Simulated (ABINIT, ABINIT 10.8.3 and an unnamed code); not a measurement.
## Do two plane-wave codes agree on AgBr (Fm-3m)?

At matched settings, how closely do two programs agree for AgBr (Fm-3m)?

Calculated with ABINIT 10.8.3 and the unnamed code; LDA and many-body steps on it, plane waves.

The database entry behind the starting cell differs from later determinations by our own check (about 0.6 % short of the room-temperature cell), so it need not match the best structure at ambient conditions.

In doubt: one-shot GW on d or f shells is unsure (step 5), so the values of those runs are not to be relied on.

## Step 1: Set-up

The structure is cubic, space group Fm-3m (No. 225). The conventional cell has a = 5.740 Å, b = 5.740 Å, c = 5.740 Å, α = 90.00°, β = 90.00°, γ = 90.00°. Ag has 6 Br at 2.87 Å nearest. Br has 6 Ag at 2.87 Å nearest. Farther neighbours and most contacts between anions are not listed.

As a file:

```cif
data_structure
_symmetry_space_group_name_H-M 'P 1'
_symmetry_Int_Tables_number 1
_cell_length_a 4.0590
_cell_length_b 4.0590
_cell_length_c 4.0590
_cell_angle_alpha 60.000
_cell_angle_beta 60.000
_cell_angle_gamma 60.000
_cell_volume 47.29
loop_
_atom_site_label
_atom_site_type_symbol
_atom_site_fract_x
_atom_site_fract_y
_atom_site_fract_z
_atom_site_occupancy
Ag1 Ag 0.00000 0.00000 0.00000 1
Br2 Br 0.50000 0.50000 0.50000 1
```

The cell and positions come from the Crystallography Open Database and are kept as given unless a step says otherwise.

## Step 2: Empty states on the mesh, 4×4×4 mesh, 162 bands

This step: ABINIT 10.8.3; DFT, LDA, plane waves, norm-conserving pseudopotentials.

The sums over transitions need many empty states on a uniform mesh; this step solves for them.

The input, run.abi:

```
acell 3*1.0 Angstrom
rprim 
  -0.000000000000 2.870150000000 2.870150000000
  2.870150000000 0.000000000000 2.870150000000
  2.870150000000 2.870150000000 0.000000000000
ntypat 2
znucl 47 35
natom 2
typat 1 2
xred 
  0.000000000000 0.000000000000 0.000000000000
  0.500000000000 0.500000000000 0.500000000000
pp_dirpath "pseudos"
pseudos "Ag.upf, Br.upf"
ecut 39
ngkpt 4 4 4
nshiftk 1
shiftk 0 0 0
kptopt 1
chksymbreak 0
irdden 1
istwfk *1
nband 162
prtvol 0
optdriver 6
gwr_task "HDIAGO"
paral_kgb 0
occopt 1
indata_prefix "in"
outdata_prefix "out"
tmpdata_prefix "tmp"
```

Launch:

```sh
> OMP_NUM_THREADS=1 mpirun -n 4 abinit run.abi > log
```

Log:

```text
.Version 10.8.3 of ABINIT. v10.8.2 released Aug 2026.

 Symmetries : space group Fm -3 m (#225); Bravais cF (face-center cubic)
[... echo of the input left out ...]
== DATASET  1 ==================================================================
-   mpi_nproc: 4, omp_nthreads: 1 (-1 if OMP is not activated)

--- !DatasetInfo
iteration_state: {dtset: 1, }
dimensions: {natom: 2, nkpt: 8, mband: 162, nsppol: 1, nspinor: 1, nspden: 1, mpw: 3727, }
cutoff_energies: {ecut:  39.0, pawecutdg:  -1.0, }
[...]
Indirect band gap semiconductor
 Fundamental gap:     0.374 (eV)
   VBM:     4.680 (eV) at k: [ 5.0000E-01,  0.0000E+00,  0.0000E+00]
   CBM:     5.054 (eV) at k: [ 0.0000E+00,  0.0000E+00,  0.0000E+00]
 Direct gap:         2.306 (eV) at k: [ 0.0000E+00,  0.0000E+00,  0.0000E+00]

== END DATASET(S) ==============================================================
================================================================================

 -outvars: echo values of variables after computation  --------
           etotal      0.0000000000E+00
            nband         162
             nkpt           8
          spgroup         225
 [... the other variables as echoed above ...]

 Calculation completed.
```

Hardware: 4 MPI ranks of Intel Xeon Platinum 8488C (Sapphire Rapids), shared host.

Numbers from this step:

| Property | Result |
| --- | --- |
| gap | 0.3744 eV |
| k of the valence top | 0.5, 0, 0 |
| k of the conduction bottom | 0, 0, 0 |
| least direct gap | 2.306 eV |
| k points computed | 8 |
| lowest point of the top converged band, above the valence top | 110.2391 eV |

On this mesh the gap is 0.374 eV.

The density comes from a self-consistent run that is not shown.

## Step 3: Screening, 4×4×4 mesh, 70 bands, screening to 141.5 eV

The RPA dielectric matrix is built and inverted for each q.

This step: RPA screening on LDA, plane waves, norm-conserving pseudopotentials.

Edit run.abi of step 2 so:

```diff
@@ -20,10 +20,11 @@
 chksymbreak 0
-irdden 1
 istwfk *1
-nband 162
-prtvol 0
-optdriver 6
-gwr_task "HDIAGO"
-paral_kgb 0
 occopt 1
+irdwfk 1
+optdriver 3
+nband 70
+ecuteps 5.2
+inclvkb 2
+awtr 1
+symchi 1
 indata_prefix "in"
```

Log:

```text
.Version 10.8.3 of ABINIT. v10.8.2 released Aug 2026.

 Symmetries : space group Fm -3 m (#225); Bravais cF (face-center cubic)
[... echo of the input left out ...]
== DATASET  1 ==================================================================
-   mpi_nproc: 4, omp_nthreads: 1 (-1 if OMP is not activated)

--- !DatasetInfo
iteration_state: {dtset: 1, }
dimensions: {natom: 2, nkpt: 8, mband: 70, nsppol: 1, nspinor: 1, nspden: 1, mpw: 3727, }
cutoff_energies: {ecut:  39.0, pawecutdg:  -1.0, }
electrons: {nelect:   2.60000000E+01, charge:   0.00000000E+00, occopt:   1.00000000E+00, tsmear:   1.00000000E-02, }

 SCREENING: Calculation of the susceptibility and dielectric matrices

 Based on a program developped by R.W. Godby, V. Olevano, G. Onida, and L. Reining.
 Incorporated in ABINIT by V. Olevano, G.-M. Rignanese, and M. Torrent.
.Using double precision arithmetic ; gwpc =  8

[... cell and pseudopotentials left out ...]
--------------------------------------------------------------------------------

 ==== K-mesh for the wavefunctions ====
 Number of points in the irreducible wedge :     8
[... list of points left out ...]
 Together with 48 symmetry operations and time-reversal symmetry
 yields    64 points in the full Brillouin Zone.

 ==== Q-mesh for the screening function ====
 Number of points in the irreducible wedge :     8
[... list of points left out ...]
 Together with 48 symmetry operations and time-reversal symmetry
 yields    64 points in the full Brillouin Zone.

 setmesh: FFT mesh size selected  =    30x   30x   30
          total number of points  =        27000

 vcoul_init : cutoff-mode = AUXILIARY_FUNCTION
 q-points for optical limit:   1
     1)      0.000010    0.000020    0.000030

- screening: taking advantage of time-reversal symmetry
- Maximum band index for partially occupied states nbvw = 13
- Remaining bands to be divided among processors   nbcw = 57
- Number of bands treated by each node ~14

 Number of electrons calculated from density =   26.0000; Expected =   26.0000
 average of density, n =  0.081477
 r_s =    1.4310
 omega_plasma =   27.5342 [eV]

 calculating chi0 at frequencies [eV] :
  1    0.000000E+00    0.000000E+00
  2    0.000000E+00    2.753418E+01

--------------------------------------------------------------------------------
  q-point number  1        q = ( 0.000000, 0.000000, 0.000000) [r.l.u.]
--------------------------------------------------------------------------------
[... chi0 elements left out ...]
 For q-point:  0.000010 0.000020 0.000030
  dielectric constant =   7.7498
  dielectric constant without local fields =   8.2988

  Average fulfillment of the sum rule on Im[epsilon] for q-point    1 :     53.60  [%]
[... wings left out ...]
  q-point number  2        q = ( 0.250000, 0.000000, 0.000000) [r.l.u.]
--------------------------------------------------------------------------------
[... chi0 elements left out ...]
  Average fulfillment of the sum rule on Im[epsilon] for q-point    2 :     69.53  [%]

 [... 6 further q-points ...]
```

Hardware: 4 MPI ranks.

Numbers from this step:

```
ε∞ with local fields, on this mesh, along the program's q direction : 7.750
the same without local fields                                       : 8.299
plasma frequency                                                    : 27.53 eV
plane waves in the screening matrix                                 : 169
```

Local fields lower ε∞ by 7 %. On a Γ-centred mesh this coarse the value itself is usually too large, while a short band sum pulls it down.

## Step 4: ABINIT, norm-conserving, Godby-Needs plasmon pole

The self-energy is evaluated for the states that the input lists, and the levels follow from it, in one-shot runs by the linearised quasiparticle equation.

This step: G0W0 on LDA, plane waves, norm-conserving pseudopotentials.

Edit run.abi of step 3 so:

```diff
@@ -23,8 +23,17 @@
 irdwfk 1
-optdriver 3
+optdriver 4
 nband 70
+gwcalctyp 0
+ecutsigx 39
+symsigma 1
+nkptgw 2
+kptgw 
+  0.5000000000 0.0000000000 0.0000000000
+  0.0000000000 0.0000000000 0.0000000000
+bdgw 
+  12 15
+  11 17
 ecuteps 5.2
-inclvkb 2
-awtr 1
-symchi 1
+irdscr 1
+ppmodel 1
 indata_prefix "in"
```

Log:

```text
.Version 10.8.3 of ABINIT. v10.8.2 released Aug 2026.

 Symmetries : space group Fm -3 m (#225); Bravais cF (face-center cubic)
[... echo of the input left out ...]
== DATASET  1 ==================================================================
-   mpi_nproc: 4, omp_nthreads: 1 (-1 if OMP is not activated)

--- !DatasetInfo
iteration_state: {dtset: 1, }
dimensions: {natom: 2, nkpt: 8, mband: 70, nsppol: 1, nspinor: 1, nspden: 1, mpw: 3727, }
cutoff_energies: {ecut:  39.0, pawecutdg:  -1.0, }
electrons: {nelect:   2.60000000E+01, charge:   0.00000000E+00, occopt:   1.00000000E+00, tsmear:   1.00000000E-02, }

 SIGMA: Calculation of the GW corrections

 Based on a program developped by R.W. Godby, V. Olevano, G. Onida, and L. Reining.
 Incorporated in ABINIT by V. Olevano, G.-M. Rignanese, and M. Torrent.
.Using double precision arithmetic ; gwpc =  8

[... cell and pseudopotentials left out ...]
--------------------------------------------------------------------------------

 ==== K-mesh for the wavefunctions ====
 Number of points in the irreducible wedge :     8
[... list of points left out ...]
 Together with 48 symmetry operations and time-reversal symmetry
 yields    64 points in the full Brillouin Zone.

 ==== Q-mesh for screening function ====
 Number of points in the irreducible wedge :     8
[... list of points left out ...]
 Together with 48 symmetry operations and time-reversal symmetry
 yields    64 points in the full Brillouin Zone.

 vcoul_init : cutoff-mode = AUXILIARY_FUNCTION
 q-points for optical limit:   1
     1)      0.000010    0.000020    0.000030
 setmesh: FFT mesh size selected  =    45x   45x   45
          total number of points  =        91125

 Number of electrons calculated from density =   26.0000; Expected =   26.0000
 average of density, n =  0.081477
 r_s =    1.4310
 omega_plasma =   27.5342 [eV]

 === KS Band Gaps ===
  >>>> For spin  1
   Minimum direct gap =   2.3059 [eV], located at k-point      :   0.0000  0.0000  0.0000
   Fundamental gap    =   0.3744 [eV], Top of valence bands at :   0.5000  0.0000  0.0000
                                       Bottom of conduction at :   0.0000  0.0000  0.0000
 SIGMA fundamental parameters:
 PLASMON POLE MODEL  1
 number of plane-waves for SigmaX                 3719
 number of plane-waves for SigmaC and W            169
 number of plane-waves for wavefunctions          3719
 number of bands                                    70
 number of independent spin polarizations            1
 number of spinorial components                      1
 number of k-points in IBZ                           8
 number of q-points in IBZ                           8
 number of symmetry operations                      48
 number of k-points in BZ                           64
 number of q-points in BZ                           64
 number of frequencies for dSigma/dE                 9
 frequency step for dSigma/dE [eV]                0.25
 number of omega for Sigma on real axis              0
 max omega for Sigma on real axis  [eV]           0.00
 zcut for avoiding poles [eV]                     0.10

 EPSILON^-1 parameters (SCR file):
 dimension of the eps^-1 matrix on file            169
 dimension of the eps^-1 matrix used               169
 number of plane-waves for wavefunctions          3719
 number of bands                                    70
 number of q-points in IBZ                           8
 number of frequencies                               2
 number of real frequencies                          1
 number of imag frequencies                          1

 matrix elements of self-energy operator (all in [eV])

 Perturbative Calculation

--- !SelfEnergy_ee
iteration_state: {dtset: 1, }
kpoint     : [   0.500,    0.000,    0.000, ]
spin       : 1
KS_gap     :    3.498
QP_gap     :    4.599
Delta_QP_KS:    1.102
data: !SigmaeeData |
     Band     E0 <VxcDFT>   SigX SigC(E0)      Z dSigC/dE  Sig(E)    E-E0       E
       12   4.680 -19.533 -23.873   3.680   0.796  -0.257 -20.059  -0.525   4.154
       13   4.680 -19.533 -23.873   3.680   0.796  -0.257 -20.059  -0.525   4.154
       14   8.177  -9.321  -4.844  -3.782   0.830  -0.205  -8.744   0.576   8.753
       15  11.049 -13.643  -7.409  -4.800   0.796  -0.256 -12.501   1.142  12.192

--- !SelfEnergy_ee
iteration_state: {dtset: 1, }
kpoint     : [   0.000,    0.000,    0.000, ]
spin       : 1
KS_gap     :    2.306
QP_gap     :    3.687
Delta_QP_KS:    1.381
data: !SigmaeeData |
     Band     E0 <VxcDFT>   SigX SigC(E0)      Z dSigC/dE  Sig(E)    E-E0       E
       11   2.748 -13.138 -16.629   2.696   0.794  -0.259 -13.770  -0.632   2.116
       12   2.748 -13.138 -16.629   2.696   0.794  -0.259 -13.770  -0.632   2.116
       13   2.748 -13.138 -16.629   2.696   0.794  -0.259 -13.770  -0.632   2.116
       14   5.054 -11.110  -6.661  -3.540   0.824  -0.214 -10.361   0.748   5.802
       15  14.535 -11.722  -6.604  -4.204   0.814  -0.229 -10.978   0.744  15.279
       16  14.535 -11.722  -6.604  -4.204   0.814  -0.229 -10.978   0.744  15.279
       17  14.535 -11.722  -6.604  -4.204   0.814  -0.229 -10.978   0.744  15.279

== END DATASET(S) ==============================================================
================================================================================

 -outvars: echo values of variables after computation  --------
           etotal      0.0000000000E+00
            nband          70
             nkpt           8
          spgroup         225
 [... the other variables as echoed above ...]

 Calculation completed.
```

Hardware: 4 MPI ranks.

This step gave:

| Quantity | Value |
| --- | --- |
| G0W0 gap on the points computed | 1.648 eV |
| starting gap on the mesh | 0.3744 eV |
| k of the valence top | 0.5, 0, 0 |
| k of the conduction bottom | 0, 0, 0 |
| Z at the valence top | 0.796 |
| Z at the conduction bottom | 0.824 |
| least direct G0W0 gap on the computed points | 3.686 eV |

The gap on the mesh goes from 0.37 eV to 1.65 eV, a correction of +1.27 eV.

## Step 5: unnamed code, norm-conserving, Godby-Needs plasmon pole

This step: unnamed code; G0W0 on LDA, plane waves, norm-conserving pseudopotentials.

G0W0 replaces the xc potential by the self-energy, built once from these orbitals. Only a window of levels is corrected, while the sums run over the empty bands that the input names.

The input, input.yaml:

```yaml
crystal:
  lattice:
    - [0.0, 2.87015, 2.87015]
    - [2.87015, 0.0, 2.87015]
    - [2.87015, 2.87015, 0.0]
  atoms:
    - { symbol: Ag, position: [0.0, 0.0, 0.0] }
    - { symbol: Br, position: [0.5, 0.5, 0.5] }
kpoints:
  mp_grid: { grid: [4, 4, 4] }
hamiltonian:
  xc: lda
  pseudopotentials: { kind: nc, accuracy: standard }
scf:
  occupations: { method: fixed }
gw:
  n_empty_bands: 57
  ecut_chi: 141.5
  qp_bands: [v2, c2]
  qp_kpoints: [[0.5, 0.0, 0.0], [0.0, 0.0, 0.0]]
  screening: { model: godby_needs }
  pair_densities: pseudo
  plasmon_pole_fit_frequency: 27.5342
basis:
  ecutwfc: 1061.24
```

Launch:

```sh
> dft run input.yaml --threads 4 --pin off --max-ram 5529MiB --backend cpu --events-out ev --progress --plain --runs-dir out
```

Log:

```text
Warning: basis.ecutwfc = 1061.24 eV is below the records' recommended 1170.089609 eV, and the density's cutoff is lower with it unless basis.ecutrho_ratio is high enough to keep the records' density cutoff: compare with a run at a higher cutoff
Engine: dft, x86_64-unknown-linux-gnu
Pseudopotentials: kind: nc
Pseudopotential: Ag, nc, valence charge 19, recommended cutoff 1170.089609 eV (normal), Ag.nc.paw (PseudoDojo's, or run here from an input of PseudoDojo's; its table is named by hamiltonian.pseudopotentials.accuracy)
Pseudopotential: Br, nc, valence charge 7, recommended cutoff 598.650497 eV (normal), Br.nc.paw (PseudoDojo's, or run here from an input of PseudoDojo's; its table is named by hamiltonian.pseudopotentials.accuracy)
Functional definition: SPW92
  exchange = slater_x
  correlation = pw_c
Crystal: 2 atoms, lattice volume = 47.287 Å³
Basis set: ecut = 1061.24 eV, 3719 PW (Γ)
Bands: 17, of which v1, the nominal top of the filled ones, is band 13 counted from 1 (12 counted from 0)
Symmetry: 48 space group operations
Space group: Fm-3m (ITA 225), of the structure as read, at distance tolerance 3.6e-5 Å
k-points: 8 of 64
Non-local potential: Ag, projectors of the file, l = 0: 2, l = 1: 2, l = 2: 2
Non-local potential: Br, projectors of the file, l = 0: 2, l = 1: 2, l = 2: 2
Initial density: superposition of atomic densities (chi_scale 0.1, normalization cell, long waves kept (reshape's long-wave potential 0.00 eV rms))
Initial wavefunctions: pseudopotential atomic-orbital guess
Functional: x = slater, c = lda
SCF iter   1: F=—  HF=-4647.667262 eV  |F-HF|=—  |Δ(HF+E_count)|=         —  Δρ=4.76e-2  dr2=1.24e0  ethr=3.10e-3  ⟨swp⟩=5.0  Hψ=580  notcnv=0  defer=14
preconditioner: auto → none  [insulator: Δε(μ)=0.425 eV  Ē_g=10.925 eV  n_scr=14 (ndim 8)  ℏωp=22.9 eV  f_vac=0.008  ε∞_Penn≈5.4]
SCF iter   2: F=—  HF=-4647.346446 eV  |F-HF|=—  |Δ(HF+E_count)|=   3.21e-1  Δρ=2.57e-2  dr2=2.83e-1  ethr=3.10e-3  ⟨swp⟩=3.6  Hψ=358  notcnv=0  defer=12
SCF iter   3: F=—  HF=-4647.261661 eV  |F-HF|=—  |Δ(HF+E_count)|=   8.48e-2  Δρ=3.67e-3  dr2=2.67e-3  ethr=1.09e-3  ⟨swp⟩=2.9  Hψ=273  notcnv=0  defer=14
SCF iter   4: F=—  HF=-4647.261420 eV  |F-HF|=—  |Δ(HF+E_count)|=   2.40e-4  Δρ=1.17e-3  dr2=2.20e-4  ethr=1.03e-5  ⟨swp⟩=2.1  Hψ=248  notcnv=0  defer=14
SCF iter   5: F=—  HF=-4647.261406 eV  |F-HF|=—  |Δ(HF+E_count)|=   1.39e-5  Δρ=1.48e-4  dr2=7.58e-6  ethr=8.47e-7  ⟨swp⟩=1.8  Hψ=171  notcnv=0  defer=14
SCF iter   6: F=—  HF=-4647.261405 eV  |F-HF|=—  |Δ(HF+E_count)|=   1.27e-6  Δρ=2.96e-5  dr2=1.31e-7  ethr=2.92e-8  ⟨swp⟩=2.4  Hψ=219  notcnv=0  defer=5
SCF iter   7: F=-4647.261405 eV  HF=-4647.261405 eV  |F-HF|=2.18e-8  |Δ(HF+E_count)|=   4.15e-8  Δρ=1.01e-5  dr2=2.56e-8  ethr=3.85e-10  ⟨swp⟩=6.0  Hψ=526  notcnv=0
SCF 1 converged in 7 iterations: F = -4647.261405 eV  dr2 = 2.56e-8
NSCF: frozen V_eff on 8 k-points
G₀W₀ screening: q 1/8
[... further progress lines ...]
NSCF: frozen V_eff on 1 k-points
SCF converged after 7 iterations
Free energy (F): -4647.261405 eV
Harris-Foulkes:  -4647.261405 eV  (|F-HF|=2.18e-8)
Internal energy: -4647.261405 eV  (E = F + TS)
E sigma→0 (E₀):  -4647.261405 eV
Fermi energy:    7.932078 eV
--- Per-component energies (eV) ---
  E_band       = -369.404230
  E_kinetic    = 1566.016247
  E_local      = -4137.502875  (includes V_loc(G=0)·N_el)
  E_nonlocal   = -3.197990
  E_hartree    = 1416.033441
  E_xc         = -767.291714
  E_vxc        = -626.776127  (∫ρ·V_xc dr)
  E_ewald      = -2721.318514
  E_smearing   = -0.000000  (= −TS)
  E_closure    = -0.000000  (closes the sum)
  Σ components = -4647.261405   (vs F -4647.261405, Δ=0.00e0)
--- Band table (eV; the first three rows and the last of 8) ---
  k-point 0: bands = [... 9 lower, 5.0648, 6.0067, 6.0067, 6.0067, 8.2975, 17.7796, 17.7796, 17.7796]
  k-point 1: bands = [... 9 lower, 5.2177, 5.5524, 7.1558, 7.1558, 10.5718, 14.8980, 15.9931, 15.9931]
  k-point 2: bands = [... 9 lower, 5.3800, 5.7236, 7.9321, 7.9321, 11.4196, 14.2979, 14.5107, 14.5107]
  k-point 7: bands = [... 9 lower, 5.4913, 5.5935, 5.5935, 6.3253, 11.5245, 14.8379, 15.4400, 15.4400]
--- G₀W₀: ω_p = 27.5342 eV, 64 q-points, 57 empty bands' worth ---
  eigenvalues of the whole cell's RPA ε∞ on this k-mesh (on a slab, of 1 + 4πα/V) = 7.6512, 7.6512, 7.6512; static W/v taken at q = 0 is 0.130699
  GN-PPA: 445916/2094397 pairs with Re ω̃² < 0 across q-mesh
  bands read: the sum over 70 bands ends inside a degenerate multiplet in 3 slots, whose members it reads at an even weight; the widest, k=0: bands 69 to 71 (counted from 1) at 2/3 each
    ik  band        ε_KS         Σx   Σc(E_QP)       V_xc       Z   E_QP_lin       E_QP  E_QP is
     0    12      6.0067   -16.7327     2.9209   -13.1329  0.7936     5.3240     5.3277  root
     0    13      6.0067   -16.7327     2.9209   -13.1329  0.7936     5.3240     5.3277  root
     0    14      8.2975    -6.6706    -3.7442   -11.1145  0.8214     8.9996     8.9972  root
     0    15     17.7796    -6.6068    -4.4098   -11.7224  0.8164    18.4930    18.4854  root
     2    12      7.9321   -23.9551     3.8674   -19.5077  0.7931     7.3498     7.3521  root
     2    13      7.9321   -23.9551     3.8674   -19.5077  0.7931     7.3498     7.3521  root
     2    14     11.4196    -4.8495    -3.9380    -9.3234  0.8261    11.9569    11.9555  root
     2    15     14.2979    -7.4140    -5.1489   -13.6461  0.7912    15.3865    15.3812  root
```

It took 2.8 s on 4 threads; peak memory 0.44 GiB; 9.6 s of CPU time.

This step gave:

```
G0W0 gap on the points computed : 1.645 eV
starting gap on the mesh        : 0.3654 eV
Z at the valence top            : 0.7931
Z at the conduction bottom      : 0.8214
k of the valence top            : 0, 0, -0.5
k of the conduction bottom      : 0, 0, 0
gap by the linearised equation  : 1.650 eV
```

Against G0W0 in ABINIT (4×4×4 mesh, 70 bands, screening to 141.5 eV, Godby-Needs plasmon pole), the gap moves by −0.003 eV.

(Continued in part 2 of 2.)

[Paths, hosts, dates, memory and timing lines, banners, echoed tables and standing remarks are left out of the program output.]

[Logs are printed without paths, hosts, clocks, repeated set-up lines and the standing remarks that a program may print on its own settings, such as how far it seeks lower states.]

[Runs of the session that timed out or met a known fault of the program may be left out.]

[Hosts, paths, dates, database ids (printed as entryN), source tags and the programs' standing remarks are cut or masked in the printed files.]

[G0W0 gaps are taken among the corrected bands and points alone; a level outside them can change the order at an edge.]

[Where the unnamed code stands beside ABINIT at settings called matched, ABINIT's density can come from a denser mesh and the files from another edition; pairs whose starting gaps differed by over 0.03 eV were left out, so agreement reads better than it is.]
